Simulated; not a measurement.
## AlP (F-43m) under biaxial strain in the (001) plane

Aim: how do the optical modes of AlP (F-43m) shift and split under this strain?

Calculated with an electronic-structure code; DFT LDA, scalar-relativistic, plane waves, PAW; PAW set soft_1.

The database entry behind the starting cell differs from later determinations by our own check (0.1 to 0.3 % short, probably kX units), so it need not match the best structure at ambient conditions.

## 1. The structure

It takes space group F-43m (No. 216, cubic). The conventional cell has a = 5.451 Å, b = 5.451 Å, c = 5.451 Å, α = 90.00°, β = 90.00°, γ = 90.00°. Al has 4 P at 2.36 Å nearest. Nearest to P lie 4 Al at 2.36 Å. Farther neighbours are not listed.

Structure file:

```cif
data_structure
_symmetry_space_group_name_H-M 'P 1'
_symmetry_Int_Tables_number 1
_cell_length_a 3.8544
_cell_length_b 3.8544
_cell_length_c 3.8544
_cell_angle_alpha 60.000
_cell_angle_beta 60.000
_cell_angle_gamma 60.000
_cell_volume 40.49
loop_
_atom_site_label
_atom_site_type_symbol
_atom_site_fract_x
_atom_site_fract_y
_atom_site_fract_z
_atom_site_occupancy
Al1 Al 0.00000 0.00000 0.00000 1
P2 P 0.75000 0.75000 0.75000 1
```

## 2. Relaxation

Harmonic phonons are second derivatives at a point where the forces vanish, and they are wanted at zero stress, so atoms and cell are relaxed first.

input.yaml

```yaml
crystal:
  lattice:
    - [0.0, 2.7255, 2.7255]
    - [2.7255, 0.0, 2.7255]
    - [2.7255, 2.7255, 0.0]
  atoms:
    - { symbol: Al, position: [0.0, 0.0, 0.0] }
    - { symbol: P, position: [0.75, 0.75, 0.75] }
kpoints:
  mp_grid: { grid: [8, 8, 8] }
hamiltonian:
  xc: lda
  pseudopotentials: { kind: paw, paw: { folder: soft_1 }, xc_functional: pbe }
scf:
  occupations: { method: gaussian, width: 0.02 }
output:
  forces: true
  stress: true
  eigenvalues: true
relax:
  adjacent_minimum: "off"
  f_tol: 0.005
  max_steps: 80
  cell: { stress_tol: 0.05 }
```

Run with:

```
> dft run input.yaml --threads 4 --pin off --max-ram 10240MiB --backend cpu --events-out ev --progress --plain --runs-dir out
```

Numbers of over 12 decimals in the logs are rounded to 6 here.

The program printed:

```text
Engine: dft, x86_64-unknown-linux-gnu
Pseudopotentials: kind: paw
Pseudopotential: Al, paw, valence charge 3, recommended cutoff 420 eV (normal), soft_1/Al.paw
Pseudopotential: P, paw, valence charge 5, recommended cutoff 420 eV (normal), soft_1/P.paw
Functional definition: SPW92
  exchange = slater_x
  correlation = pw_c
Crystal: 2 atoms, lattice volume = 40.492 Å³
Basis set: ecut = 420 eV, 749 PW (Γ)
Bands: 8, of which v1, the nominal top of the filled ones, is band 4 counted from 1 (3 counted from 0)
Symmetry: 24 space group operations
Space group: F-43m (ITA 216), of the structure as read, at distance tolerance 3.4e-5 Å
k-points: 29 of 512 (time reversal used)
Non-local potential: Al, projectors of the file, l = 0: 2, l = 1: 2, l = 2: 1
Non-local potential: P, projectors of the file, l = 0: 2, l = 1: 2, l = 2: 1
PAW form: soft (Blöchl's): semilocal exchange-correlation on the pseudo side does not see the compensation charge
PAW frozen core: Al, regenerated for the run's functional, and the local potential with it (the file was generated under x = pbe(κ = 0.804, μ = 0.219515), c = pbe(β = 0.066725))
PAW frozen core: P, regenerated for the run's functional, and the local potential with it (the file was generated under x = pbe(κ = 0.804, μ = 0.219515), c = pbe(β = 0.066725))
PAW one-centre angular grid: Al, 110 points (default); XC on 64 Gauss nodes
PAW one-centre angular grid: P, 110 points (default); XC on 64 Gauss nodes
Initial density: superposition of atomic densities (chi_scale 0.1, normalization cell, long waves kept (reshape's long-wave potential 0.00 eV rms))
Initial wavefunctions: pseudopotential atomic-orbital guess
Functional: x = slater, c = lda
SCF iter   1: F=—  HF=-1240.417990 eV  |F-HF|=—  |Δ(HF+E_count)|=         —  Δρ=4.47e-2  dr2=1.06e0  ethr=3.10e-3  ⟨swp⟩=6.4  Hψ=2305  notcnv=0
preconditioner: auto → none  [insulator: Δε(μ)=2.144 eV  Ē_g=10.197 eV  σ=0.020 eV  W_gap=1.00  n_scr=8 (ndim 8)  ℏωp=16.5 eV  f_vac=0.000  D(μ)=0.00/eV (n_scr^D=0)  ε∞_Penn≈3.6]
SCF iter   2: F=—  HF=-1240.071000 eV  |F-HF|=—  |Δ(HF+E_count)|=   3.47e-1  Δρ=1.79e-2  dr2=9.11e-2  ethr=3.10e-3  ⟨swp⟩=3.4  Hψ=750  notcnv=0
SCF iter   3: F=—  HF=-1240.042630 eV  |F-HF|=—  |Δ(HF+E_count)|=   2.84e-2  Δρ=5.96e-3  dr2=1.13e-2  ethr=1.14e-3  ⟨swp⟩=2.1  Hψ=348  notcnv=0
SCF iter   4: F=—  HF=-1240.039157 eV  |F-HF|=—  |Δ(HF+E_count)|=   3.47e-3  Δρ=5.13e-4  dr2=1.10e-4  ethr=1.41e-4  ⟨swp⟩=2.9  Hψ=388  notcnv=0
SCF iter   5: F=—  HF=-1240.039134 eV  |F-HF|=—  |Δ(HF+E_count)|=   2.37e-5  Δρ=4.45e-5  dr2=8.83e-7  ethr=1.37e-6  ⟨swp⟩=2.6  Hψ=353  notcnv=0
SCF iter   6: F=—  HF=-1240.039133 eV  |F-HF|=—  |Δ(HF+E_count)|=   7.45e-7  Δρ=1.56e-5  dr2=7.44e-8  ethr=1.25e-9  ⟨swp⟩=7.9  Hψ=1527  notcnv=0
SCF iter   7: F=-1240.039133 eV  HF=-1240.039133 eV  |F-HF|=3.74e-10  |Δ(HF+E_count)|=   2.34e-8  Δρ=1.45e-6  dr2=8.05e-10  ethr=9.30e-10  ⟨swp⟩=2.9  Hψ=860  notcnv=0
SCF 1 converged in 7 iterations: F = -1240.039133 eV  dr2 = 8.05e-10
  greatest PAW one-centre occupation: 0.770 electrons in one spin orbital (limit 2), on the P atom at site 1 (counted from 0), in its partial waves of l = 0
relax step   1: F+E_penalty+E_count = -1240.03913304 eV  Δ(F+E_penalty+E_count) = +0.000e0 eV  max|allowed force component| = 1.480e-16 eV/Å  Δτ_max = 0.0000 Å  P = -0.831 GPa  Ω = 40.492 Å³  (7 SCF iters, dr2 threshold 1.00e-7 eV, accepted)
Crystal: 2 atoms, lattice volume = 40.212 Å³
Initial density: handed on by an earlier stage of this run
Initial wavefunctions: those handed on with the density
iter 1 solved again at ethr=1.44e-6 eV; its pass at ethr=3.10e-3 eV (dr2=1.16e-4 eV) is discarded
SCF iter   1: F=—  HF=-1240.040131 eV  |F-HF|=—  |Δ(HF+E_count)|=         —  Δρ=4.18e-4  dr2=1.17e-4  ethr=1.44e-6  ⟨swp⟩=2.4  Hψ=2245  notcnv=0
preconditioner: auto → none  [insulator: Δε(μ)=1.431 eV  Ē_g=9.942 eV  σ=0.020 eV  W_gap=1.00  n_scr=8 (ndim 8)  ℏωp=16.6 eV  f_vac=0.000  D(μ)=0.00/eV (n_scr^D=0)  ε∞_Penn≈3.8]
SCF iter   2: F=—  HF=-1240.040087 eV  |F-HF|=—  |Δ(HF+E_count)|=   4.42e-5  Δρ=1.38e-4  dr2=8.42e-6  ethr=1.44e-6  ⟨swp⟩=2.3  Hψ=352  notcnv=0
SCF iter   3: F=—  HF=-1240.040083 eV  |F-HF|=—  |Δ(HF+E_count)|=   3.95e-6  Δρ=3.72e-5  dr2=6.96e-7  ethr=1.05e-7  ⟨swp⟩=2.0  Hψ=327  notcnv=0
SCF iter   4: F=-1240.040083 eV  HF=-1240.040083 eV  |F-HF|=9.11e-9  |Δ(HF+E_count)|=   3.10e-7  Δρ=7.74e-6  dr2=1.80e-8  ethr=2.50e-9  ⟨swp⟩=6.5  Hψ=1351  notcnv=0
SCF 2 converged in 4 iterations: F = -1240.040083 eV  dr2 = 1.80e-8
relax step   2: F+E_penalty+E_count = -1240.04008281 eV  Δ(F+E_penalty+E_count) = -9.498e-4 eV  max|allowed force component| = 6.708e-17 eV/Å  Δτ_max = 0.0000 Å  P = -0.220 GPa  Ω = 40.212 Å³  energy of the carried Pulay correction = +2.813e-5 eV  (4 SCF iters, dr2 threshold 2.00e-7 eV, accepted)
Crystal: 2 atoms, lattice volume = 40.112 Å³
iter 1 solved again at ethr=1.87e-7 eV; its pass at ethr=3.10e-3 eV (dr2=1.50e-5 eV) is discarded
SCF iter   1: F=—  HF=-1240.040167 eV  |F-HF|=—  |Δ(HF+E_count)|=         —  Δρ=1.51e-4  dr2=1.51e-5  ethr=1.87e-7  ⟨swp⟩=2.4  Hψ=2207  notcnv=0
preconditioner: auto → none  [insulator: Δε(μ)=1.421 eV  Ē_g=9.952 eV  σ=0.020 eV  W_gap=1.00  n_scr=8 (ndim 8)  ℏωp=16.6 eV  f_vac=0.000  D(μ)=0.00/eV (n_scr^D=0)  ε∞_Penn≈3.8]
SCF iter   2: F=—  HF=-1240.040161 eV  |F-HF|=—  |Δ(HF+E_count)|=   5.72e-6  Δρ=5.14e-5  dr2=1.13e-6  ethr=1.87e-7  ⟨swp⟩=2.2  Hψ=350  notcnv=0
SCF iter   3: F=-1240.040160 eV  HF=-1240.040160 eV  |F-HF|=5.96e-8  |Δ(HF+E_count)|=   5.35e-7  Δρ=1.40e-5  dr2=9.75e-8  ethr=1.51e-9  ⟨swp⟩=6.8  Hψ=1404  notcnv=0
SCF 3 converged in 3 iterations: F = -1240.040160 eV  dr2 = 9.75e-8
relax step   3: F+E_penalty+E_count = -1240.04016041 eV  Δ(F+E_penalty+E_count) = -7.760e-5 eV  max|allowed force component| = 6.939e-17 eV/Å  Δτ_max = 0.0000 Å  P = +0.003 GPa  Ω = 40.112 Å³  energy of the carried Pulay correction = +3.821e-5 eV  (3 SCF iters, dr2 threshold 1.21e-7 eV, accepted)
Initial wavefunctions: pseudopotential atomic-orbital guess (no wavefunctions were taken with the density)
iter 1 solved again at ethr=4.15e-7 eV; its pass at ethr=3.10e-3 eV (dr2=3.32e-5 eV) is discarded
SCF iter   1: F=—  HF=-1240.040120 eV  |F-HF|=—  |Δ(HF+E_count)|=         —  Δρ=1.46e-5  dr2=9.32e-8  ethr=4.15e-7  ⟨swp⟩=3.3  Hψ=3086  notcnv=0
preconditioner: auto → none  [insulator: Δε(μ)=1.419 eV  Ē_g=9.951 eV  σ=0.020 eV  W_gap=1.00  n_scr=8 (ndim 8)  ℏωp=16.6 eV  f_vac=0.000  D(μ)=0.00/eV (n_scr^D=0)  ε∞_Penn≈3.8]
SCF iter   2: F=—  HF=-1240.040120 eV  |F-HF|=—  |Δ(HF+E_count)|=   3.80e-7  Δρ=7.60e-6  dr2=1.61e-8  ethr=1.16e-9  ⟨swp⟩=2.8  Hψ=357  notcnv=0
SCF iter   3: F=—  HF=-1240.040120 eV  |F-HF|=—  |Δ(HF+E_count)|=   5.51e-9  Δρ=1.77e-6  dr2=2.02e-9  ethr=2.01e-10  ⟨swp⟩=2.2  Hψ=322  notcnv=0
SCF iter   4: F=—  HF=-1240.040120 eV  |F-HF|=—  |Δ(HF+E_count)|=  6.73e-10  Δρ=2.99e-7  dr2=2.23e-11  ethr=2.52e-11  ⟨swp⟩=2.6  Hψ=342  notcnv=0
SCF iter   5: F=-1240.040120 eV  HF=-1240.040120 eV  |F-HF|=0.00e0  |Δ(HF+E_count)|=  2.96e-12  Δρ=3.62e-8  dr2=5.56e-13  ethr=1.00e-12  ⟨swp⟩=6.8  Hψ=1224  notcnv=0
SCF 4 converged in 5 iterations: F = -1240.040120 eV  dr2 = 5.56e-13
relax step   4: F+E_penalty+E_count = -1240.04011971 eV  Δ(F+E_penalty+E_count) = +4.070e-5 eV  max|allowed force component| = 5.089e-17 eV/Å  Δτ_max = 0.0000 Å  P = +0.001 GPa  Ω = 40.112 Å³  stress off target by 1.42e-3 GPa  SCF on the basis re-selected at this cell (its energy is not comparable with the rows above)  (5 SCF iters)
basis re-selected at this cell: Δ(F+E_penalty+E_count) = +4.070e-5 eV, ΔP = -0.001 GPa vs the last step (what re-selecting the basis moved, of the pressure what is left beyond the Pulay correction that the steps carried, after the strain that the cell walked since its last selection, with what the two solves' SCF thresholds leave and, on support functions, any second-order correction that the steps lacked; it is no m [...]
SCF converged after 5 iterations
Free energy (F): -1240.040120 eV
Harris-Foulkes:  -1240.040120 eV  (|F-HF|=0.00e0)
Internal energy: -1240.040120 eV  (E = F + TS)
E sigma→0 (E₀):  -1240.040120 eV
Fermi energy:    5.702129 eV
--- Per-component energies (eV) ---
  E_band       = 3.987773
  E_kinetic    = 92.577055
  E_local      = -78.920865  (includes V_loc(G=0)·N_el)
  E_nonlocal   = 44.634651
  E_hartree    = 24.620898
  E_xc         = -110.043375
  E_vxc        = -91.315280  (∫ρ·V_xc dr)
  E_paw        = -974.659608  (= ΣΔE_a)
  E_vpaw       = -12.229575  (= ΣTr[D̂ρ^β])
  E_aug_tail   = -0.000004  (compensation charges beyond the density's cutoff)
  E_ewald      = -238.421940
  E_core_change = 0.173068  (= ΣΔE_core)
  E_smearing   = -0.000000  (= −TS)
  E_closure    = -0.000000  (closes the sum)
  Σ components = -1240.040120   (vs F -1240.040120, Δ=0.00e0)
--- Forces (eV/Å), atoms counted from 1 ---
  atom   1  Al    -0.00000000     0.00000000     0.00000000
  atom   2  P      0.00000000    -0.00000000    -0.00000000
  max |Σ_I F_I| component: 3.01e-17 eV/Å
--- Stress (GPa, compression-positive) ---
        0.001417       0.000000       0.000000
        0.000000       0.001417       0.000000
        0.000000       0.000000       0.001417
  P = ⅓ Tr σ = 0.0014 GPa (0.014 kbar)
--- Band table (eV; the first three rows and the last of 29) ---
  k-point 0: bands = ["-6.5965", "4.9928", "4.9928", "4.9928", "8.2183", "9.4871", "9.4871", "9.4871"]
  k-point 1: bands = ["-6.4206", "3.7409", "4.8414", "4.8414", "8.6304", "9.7737", "9.7737", "10.0205"]
  k-point 2: bands = ["-5.9244", "1.7580", "4.5426", "4.5426", "8.2298", "10.0750", "10.0750", "11.8605"]
  k-point 28: bands = ["-4.1317", "-0.0005", "1.7305", "2.0980", "9.2124", "10.9025", "11.0096", "11.2927"]
--- Relaxed structure (3 steps of the walk, 3 accepted, 1 SCFs on fresh bases) ---
  F+E_penalty+E_count = -1240.04011971 eV   max|allowed force component| = 5.089e-17 eV/Å   (the final SCF, on the basis selected at the relaxed cell)
  cell:  # Å, volume = 40.1120 Å³
    - [0, 2.716949, 2.716949]
    - [2.716949, 0, 2.716949]
    - [2.716949, 2.716949, 0]
  atoms:
    - { symbol: Al, position: [0, 0, 0] }
    - { symbol: P, position: [0.750000, 0.750000, 0.750000] }
```

It took 1.4 s on 4 threads of Intel Xeon Platinum 8488C (Sapphire Rapids), shared host; peak memory 0.37 GiB; 4.6 s of CPU time.

Step by step:

```csv
step,energy less that of the first step (eV),largest force component (eV/Å),pressure (GPa),volume (Å³)
1,0.0000,0.0000,-0.83,40.49
2,-0.0010,0.0000,-0.22,40.21
3,-0.0010,0.0000,0.00,40.11
4*,-0.0010,0.0000,0.00,40.11
```

Relaxation steps marked * repeat the geometry before them on a plane-wave basis chosen anew for their cell, so energy and pressure can jump there.

Forces are held to the 24 operations that the run works with; a distortion that breaks them can't arise in this run.

```csv
"conventional cell, symmetrised",before,after,change
a (Å),5.451,5.434,-0.3 %
b (Å),5.451,5.434,-0.3 %
c (Å),5.451,5.434,-0.3 %
volume (Å³/atom),20.25,20.06,-0.9 %
```

The relaxed structure:

```
Al P
1.0
     0.00000    2.71695    2.71695
     2.71695    0.00000    2.71695
     2.71695    2.71695    0.00000
Al P
1 1
Direct
  0.00000 0.00000 0.00000
  0.75000 0.75000 0.75000
```

Numbers from this step:

```yaml
pressure: 0.001417 GPa
gap_on_the_k_mesh: 1.419 eV
volume_per_atom: 20.06 Å³
```

In this step the volume went from 20.25 to 20.06 Å³/atom.

## 3. Tight relaxation

A first tight relaxation and response on 8×8×8 k points, not shown, drew a warning on the mesh, so the tight relaxation is repeated on 12×12×12 points.

input.yaml, the sections that differ from step 2:

```yaml
crystal:
  lattice:
    - [0.0, 2.7169490114, 2.7169490114]
    - [2.7169490114, 0.0, 2.7169490114]
    - [2.7169490114, 2.7169490114, 0.0]
  atoms:
    - { symbol: Al, position: [0.0, 0.0, 0.0] }
    - { symbol: P, position: [0.75, 0.75, 0.75] }
kpoints:
  mp_grid: { grid: [12, 12, 12] }
scf:
  occupations: { method: fixed }
relax:
  adjacent_minimum: "off"
  f_tol: 0.001
  max_steps: 60
  cell: { stress_tol: 0.01 }
# hamiltonian, output: as in step 2
```

The program printed:

```text
[...]
Crystal: 2 atoms, lattice volume = 40.112 Å³
Basis set: ecut = 420 eV, 749 PW (Γ)
Bands: 8, of which v1, the nominal top of the filled ones, is band 4 counted from 1 (3 counted from 0)
Symmetry: 24 space group operations
[...]
k-points: 72 of 1728 (time reversal used)
[...]
P = ⅓ Tr σ = -0.0036 GPa (-0.036 kbar)
--- Band table (eV; the first three rows and the last of 72) ---
[...]
--- Relaxed structure (1 steps of the walk, 1 accepted, 1 SCFs on fresh bases) ---
[...]
cell:  # Å, volume = 40.1120 Å³
    - [0.0, 2.7169490114, 2.7169490114]
    - [2.7169490114, 0.0, 2.7169490114]
    - [2.7169490114, 2.7169490114, 0.0]
  atoms:
    - { symbol: Al, position: [0.0, 0.0, 0.0] }
    - { symbol: P, position: [0.75, 0.75, 0.75] }
[key lines of the parts left out:]
SCF converged after 5 iterations
Free energy (F): -1240.041252 eV
Fermi energy:    4.991891 eV
```

Run time: 1.3 s. Hardware: 4 threads; peak memory 0.38 GiB.

Little changed from the start: no atom moved by 0.005 Å and no cell edge by 0.1 %.

Numbers from this step:

```yaml
pressure: -0.003553 GPa
```

The forces vanish by symmetry and the pressure is -0.004 GPa, within the tolerances set. The cell now holds 20.06 Å³/atom.

(Continued in part 2 of 3.)

[Logs are printed without paths, hosts, clocks, repeated set-up lines and the standing remarks that a program may print on its own settings, such as how far it seeks lower states.]

[Hosts, paths, dates, database ids (printed as entryN), source tags and the programs' standing remarks are cut or masked in the printed files.]
